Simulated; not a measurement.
A series of runs on NaI (Fm-3m).

```xyz
2
Lattice="0.0000 3.2364 3.2364 3.2364 0.0000 3.2364 3.2364 3.2364 0.0000" Properties=species:S:1:pos:R:3 pbc="T T T"
Na    0.0000    0.0000    0.0000
I     3.2364    3.2364    3.2364
```

The cell and positions come from the Crystallography Open Database and are kept as given unless a step says otherwise. Spin-orbit coupling is left out unless a run names it.

Gaps on one mesh (6×6×6 mesh, 282 empty bands, screening to 150 eV, PAW set soft_1 files) as the start is changed. Program: an electronic-structure code.

```tsv
run	exact-exchange fraction	start gap (eV)	G0W0 gap (eV)
PBE	0	3.644	5.625
PBE with 15 % exact exchange	0.15	4.653	6.078
PBE with 30 % exact exchange	0.3	5.689	6.471
PBE with 50 % exact exchange	0.5	7.103	6.924
PBE with 90 % exact exchange	0.9	10.010	7.659
```

**Question.** Fit the last column against the exact-exchange fraction by a straight line and predict the withheld run, PBE with 40 % exact exchange (exact-exchange fraction = 0.4). How good is the prediction?

Least squares: the means are x = 0.37 and y = 6.551 eV; Σ(x − x̄)(y − ȳ) = 1.088 and Σ(x − x̄)² = 0.488, so the slope is 2.229.

G0W0: 5.726 +2.2292 x eV, with an r.m.s. residual of 0.076 eV. It predicts 6.618 eV; the run gave 6.706 eV, a miss of +0.088 eV, 4 % of the range of the series. The prediction is good.

With all rows in place the slope between neighbours lies between +1.838 and +3.02, so the series is no line and its intercept is not to be trusted.

The start's gap rises by 7.09 eV per unit and the G0W0 gap by 2.23 eV, 31 % of it: G0W0 removes part of the dependence on its start, not all.

Limits: not at the basis limit; no spin-orbit coupling.

Measured cost of this study's runs, whether or not they are used above (G0W0, NaI, 2 atoms, k-mesh 6×6×6, cutoff 420 eV, 282 empty bands, screening cutoff 150 eV, contour deformation), all on 1 × NVIDIA H100 80GB HBM3 (shared by up to 6 runs) with 2 threads of AMD EPYC 7R13 (Zen 3), shared host:

| level | runs | wall time |
| --- | --- | --- |
| PBE | 1 | 20 s |
| PBEh | 5 | 38 to 52 s each |

[Paths, hosts, dates, memory and timing lines, banners, echoed tables and standing remarks are left out of the program output.]

[Logs are printed without paths, hosts, clocks, repeated set-up lines and the standing remarks that a program may print on its own settings, such as how far it seeks lower states.]

[Runs of the session that timed out or met a known fault of the program may be left out.]

[Cells called generated may have been cut or substituted from an entry of the Crystallography Open Database or the Materials Project.]

[Hosts, paths, dates, database ids (printed as entryN), source tags and the programs' standing remarks are cut or masked in the printed files.]
